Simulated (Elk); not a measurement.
# AlAs: convergence and level of theory in optics

How far do the settings move the optical read-outs of AlAs?

Program: Elk 11.2.3 (patched build). Level of theory: DFT, PBE, all-electron APW+lo, Dirac cores, scalar-relativistic bands, independent-particle optical response without local fields. Results are calculated unless marked as measured.

This is a report of a sequence of runs, with most program output left out.

## (1) The structure

It takes space group F-43m (No. 216, cubic). The conventional cell has a = 5.661 Å, b = 5.661 Å, c = 5.661 Å, α = 90.00°, β = 90.00°, γ = 90.00°. As has 4 Al at 2.45 Å nearest. Nearest to Al lie 4 As at 2.45 Å. Farther neighbours are not listed.

## (2) Ground state

First the ground state: is it a metal or has it a gap?

This step: DFT, PBE, all-electron APW+lo, Dirac cores, scalar-relativistic bands, ground state (Elk 11.2.3 (patched build)).

Contents of elk.in:

```
tasks
  0
  120

xctype
  20

nempty
  12

lorbcnd
  .true.

rgkmax
  7.0

swidth
  0.0018375

maxscl
  100

epsengy
  1e-05

sppath
  './'

avec
  0.000000000000 5.348680823141 5.348680823141
  5.348680823141 0.000000000000 5.348680823141
  5.348680823141 5.348680823141 0.000000000000

atoms
  2
  'As.in'
  1
  0.750000000000 0.750000000000 0.750000000000   0.000 0.000 0.000
  'Al.in'
  1
  0.000000000000 0.000000000000 0.000000000000   0.000 0.000 0.000

ngridk
  11 11 11
```

Run with:

```bash
> OMP_NUM_THREADS=4 elk
```

Elapsed: 9.8 s, on 4 threads of AMD EPYC 9B45 (Zen 5), shared host; peak memory 0.1 GiB.

Numbers from this step:

| Property | Result |
| --- | --- |
| total energy | -2504 Ha |
| Fermi energy | 4.977 eV |
| DOS at the Fermi level | 1.42e-7 states/eV/cell |
| gap on the k-mesh | 1.495 eV |
| direct gap on the mesh | 2.058 eV |

There is a gap, 1.49 eV on this mesh (points off the mesh can give less), so no carriers' term is needed.

## (3) Independent particles

The spectrum is a sum over vertical transitions between filled and empty bands at the fixed density, so many empty bands are needed.

This step: DFT, PBE, all-electron APW+lo, Dirac cores, scalar-relativistic bands, independent-particle optical response without local fields (Elk 11.2.3 (patched build)).

elk.in, as its differences from that of step 2:

```diff
@@ -1,4 +1,6 @@
 tasks
-  0
-  120
+  121
+
+optcomp
+  1 1
 
@@ -17,9 +19,7 @@
 swidth
-  0.0018375
+  0.0055124
 
-maxscl
-  100
-
-epsengy
-  1e-05
+wplot
+  400 100 0
+  0.0 0.51449
```

Run with:

```bash
> OMP_NUM_THREADS=4 elk
```

The job ended after 1.3 s (4 threads; peak memory 0.04 GiB).

Numbers from this step:

```
electronic dielectric constant ε∞, mean over x, y and z (by symmetry where fewer were run) : 9.893
main peak of Im epsilon, first axis                                                        : 4.229 eV
```

Values under the direct gap are tails of Lorentzian lines. Table of Im ε, E ∥ x by photon energy; read off at these points:

photon energy (eV), Im ε, E ∥ x and a bar:
```
     0.00        0.0 
     0.50        0.1 
     1.00        0.2 
     1.50        0.3 
     2.00        1.1 #
     2.50        1.8 ##
     3.00        8.0 ########
     3.50       12.3 #############
     4.00       21.5 #######################
     4.24       28.4 ##############################
     4.50       19.0 ####################
     5.00       16.9 ##################
     5.50       13.3 ##############
     6.00        6.7 #######
     6.50        5.6 ######
     7.00        5.2 #####
     7.50        3.6 ####
     8.00        2.8 ###
     8.50        2.1 ##
     9.00        2.0 ##
     9.50        1.3 #
    10.00        1.5 ##
    10.50        0.9 #
    11.00        0.8 #
    11.50        0.5 #
    12.00        0.6 #
    12.50        0.4 
    13.00        0.4 
    13.50        0.3
```

The Im ε, E ∥ x has its highest peak at 4.24 eV. 

## (4) RPA with local fields with scissors of 1.5 eV

The induced potential is part of this response.

This step: DFT, PBE, all-electron APW+lo, Dirac cores, scalar-relativistic bands, RPA, optical limit (Elk 11.2.3 (patched build)).

elk.in, as its differences from that of step 3:

```diff
@@ -1,3 +1,9 @@
 tasks
-  121
+  320
+
+fxctype
+  1
+
+gmaxrf
+  2.0
 
@@ -25,2 +31,5 @@
 
+scissor
+  0.055124
+
 sppath
```

Run with:

```bash
> OMP_NUM_THREADS=4 elk
```

Run time: 2.1 min. Hardware: 4 threads; peak memory 0.13 GiB; 7.8 min of CPU time.

Read-outs, printed or worked out from the files:

* electronic dielectric constant ε∞, mean over x, y and z (by symmetry where fewer were run): 6.850
* main peak of Im epsilon, first axis: 5.771 eV

The runs together. Table of Im ε by photon energy; read off at these points:

```
photon energy (eV)  base run  RPA with local fields with scissors of 1.5 eV
              0.00         0                                              -
              0.50    0.0782                                         0.0247
              1.00     0.177                                         0.0520
              1.50     0.346                                         0.0854
              2.00      1.10                                          0.131
              2.50      1.84                                          0.201
              3.00      8.03                                          0.337
              3.50      12.3                                           1.04
              4.00      21.5                                           1.61
              4.24      28.4                                           3.76
              4.50      19.0                                           6.94
              5.00      16.9                                           10.0
              5.50      13.3                                           16.4
              5.77      7.70                                           22.9
              6.00      6.71                                           17.2
              6.50      5.61                                           14.4
              7.00      5.17                                           12.6
              7.50      3.57                                           6.07
              8.00      2.78                                           5.63
              8.50      2.10                                           5.01
              9.00      2.03                                           3.56
              9.50      1.32                                           3.24
             10.00      1.47                                           2.13
             10.50     0.879                                           2.21
             11.00     0.846                                           1.55
             11.50     0.523                                           1.90
             12.00     0.572                                           1.14
             12.50     0.407                                           1.06
             13.00     0.397                                          0.723
             13.50     0.326                                          0.717
```

ε∞ goes from 9.89 to 6.85 and the main peak goes from 4.23 to 5.77 eV, at 12 times the base run's time with the bands' step included (this step alone took 2.1 min, against 1.3 s). Kernel and scissors change together here, so their effects are mixed.

## (5) RPA with local fields with scissors of 2 eV

elk.in, as its differences from that of step 4:

```diff
@@ -32,3 +32,3 @@
 scissor
-  0.055124
+  0.073499
```

Run with:

```bash
> OMP_NUM_THREADS=4 elk
```

It took 2.1 min on 4 threads; peak memory 0.13 GiB; 7.8 min of CPU time.

Numbers from this step:

```
electronic dielectric constant ε∞, mean over x, y and z (by symmetry where fewer were run) : 6.430
main peak of Im epsilon, first axis                                                        : 6.271 eV
```

The runs together. Table of Im ε by photon energy; read off at these points:

```
photon energy (eV)  base run  RPA with local fields with scissors of 2 eV
              0.00         0                                            -
              0.50    0.0782                                       0.0191
              1.00     0.177                                       0.0399
              1.50     0.346                                       0.0643
              2.00      1.10                                       0.0955
              2.50      1.84                                        0.139
              3.00      8.03                                        0.208
              3.50      12.3                                        0.343
              4.00      21.5                                         1.04
              4.24      28.4                                         1.03
              4.50      19.0                                         1.62
              5.00      16.9                                         6.97
              5.50      13.3                                         10.1
              6.00      6.71                                         16.5
              6.26      7.31                                         23.0
              6.50      5.61                                         17.2
              7.00      5.17                                         14.5
              7.50      3.57                                         12.6
              8.00      2.78                                         6.09
              8.50      2.10                                         5.65
              9.00      2.03                                         5.03
              9.50      1.32                                         3.58
             10.00      1.47                                         3.27
             10.50     0.879                                         2.14
             11.00     0.846                                         2.22
             11.50     0.523                                         1.57
             12.00     0.572                                         1.91
             12.50     0.407                                         1.15
             13.00     0.397                                         1.07
             13.50     0.326                                        0.731
```

ε∞ goes from 9.89 to 6.43 and the main peak goes from 4.23 to 6.27 eV, at 12 times the base run's time with the bands' step included (this step alone took 2.1 min, against 1.3 s). Kernel and scissors change together here, so their effects are mixed.

## (6) RPA with local fields with scissors of 3 eV

elk.in, as its differences from that of step 5:

```diff
@@ -32,3 +32,3 @@
 scissor
-  0.073499
+  0.110248
```

Run with:

```bash
> OMP_NUM_THREADS=4 elk
```

Run time: 2 min. Hardware: 4 threads; peak memory 0.13 GiB.

This step gave:

```
electronic dielectric constant ε∞, mean over x, y and z (by symmetry where fewer were run) : 5.756
main peak of Im epsilon, first axis                                                        : 7.271 eV
```

The runs together. Im ε against photon energy; read off at these points:

```
photon energy (eV)  base run  RPA with local fields with scissors of 3 eV
              0.00         0                                            -
              0.50    0.0782                                       0.0122
              1.00     0.177                                       0.0252
              1.50     0.346                                       0.0397
              2.00      1.10                                       0.0570
              2.50      1.84                                       0.0788
              3.00      8.03                                        0.108
              3.50      12.3                                        0.150
              4.00      21.5                                        0.217
              4.24      28.4                                        0.268
              4.50      19.0                                        0.352
              5.00      16.9                                         1.05
              5.50      13.3                                         1.62
              6.00      6.71                                         6.97
              6.50      5.61                                         10.1
              7.00      5.17                                         16.5
              7.28      3.99                                         23.1
              7.50      3.57                                         17.3
              8.00      2.78                                         14.5
              8.50      2.10                                         12.7
              9.00      2.03                                         6.13
              9.50      1.32                                         5.70
             10.00      1.47                                         5.07
             10.50     0.879                                         3.62
             11.00     0.846                                         3.31
             11.50     0.523                                         2.17
             12.00     0.572                                         2.25
             12.50     0.407                                         1.59
             13.00     0.397                                         1.94
             13.50     0.326                                         1.17
```

ε∞ goes from 9.89 to 5.76 and the main peak goes from 4.23 to 7.27 eV, at 12 times the base run's time with the bands' step included (this step alone took 2 min, against 1.3 s). Kernel and scissors change together here, so their effects are mixed.

## (7) The ladder

Times include the step that made the bands; memory is that of the last step alone.

Times are for 4 threads of AMD EPYC 9B45 (Zen 5), shared host. The series side by side:

```
no.                                            run  electronic dielectric constant ε∞, mean over x, y and z (by symmetry where fewer were run)  main peak of Im epsilon, first axis (eV)     time  memory (GiB)
  1                          independent particles                                                                                       9.893                                     4.229     11 s          0.04
  2  RPA with local fields with scissors of 1.5 eV                                                                                       6.850                                     5.771  2.3 min          0.13
  3    RPA with local fields with scissors of 2 eV                                                                                       6.430                                     6.271  2.3 min          0.13
  4    RPA with local fields with scissors of 3 eV                                                                                       5.756                                     7.271  2.1 min          0.13
```

## (8) What came out

| Quantity | Value |
| --- | --- |
| electronic dielectric constant ε∞, mean over x, y and z (by symmetry where fewer were run) (independent particles) | 9.89 |
| main peak of Im epsilon, first axis | 4.23 eV |

In words: ε∞ moves most in “RPA with local fields with scissors of 3 eV” (-42 %), “RPA with local fields with scissors of 2 eV” (-35 %) and “RPA with local fields with scissors of 1.5 eV” (-31 %). On the mesh the gap is 1.49 eV and the least direct gap 2.06 eV, so on this mesh the band edges lie at different points. Across the runs of step 7 the electronic dielectric constant ε∞, mean over x, y and z (by symmetry where fewer were run) runs from 5.76 (RPA with local fields with scissors of 3 eV) to 9.89 (independent particles), while the wall time spans a factor of 12. In the base spectrum excitons and phonon-assisted transitions are missing, and so are local fields; PBE gaps are as a rule too small, which pulls the onset down and ε∞ up. The sum runs over mesh points, so small or evenly spaced maxima can still be ripples of the mesh.

[Machine, clock and banner lines and Python warnings are left out of the logs.]

[Logs are printed without paths, hosts, clocks, repeated set-up lines and the standing remarks that a program may print on its own settings, such as how far it seeks lower states.]

[Hosts, paths, dates, database ids (printed as entryN), source tags and the programs' standing remarks are cut or masked in the printed files.]
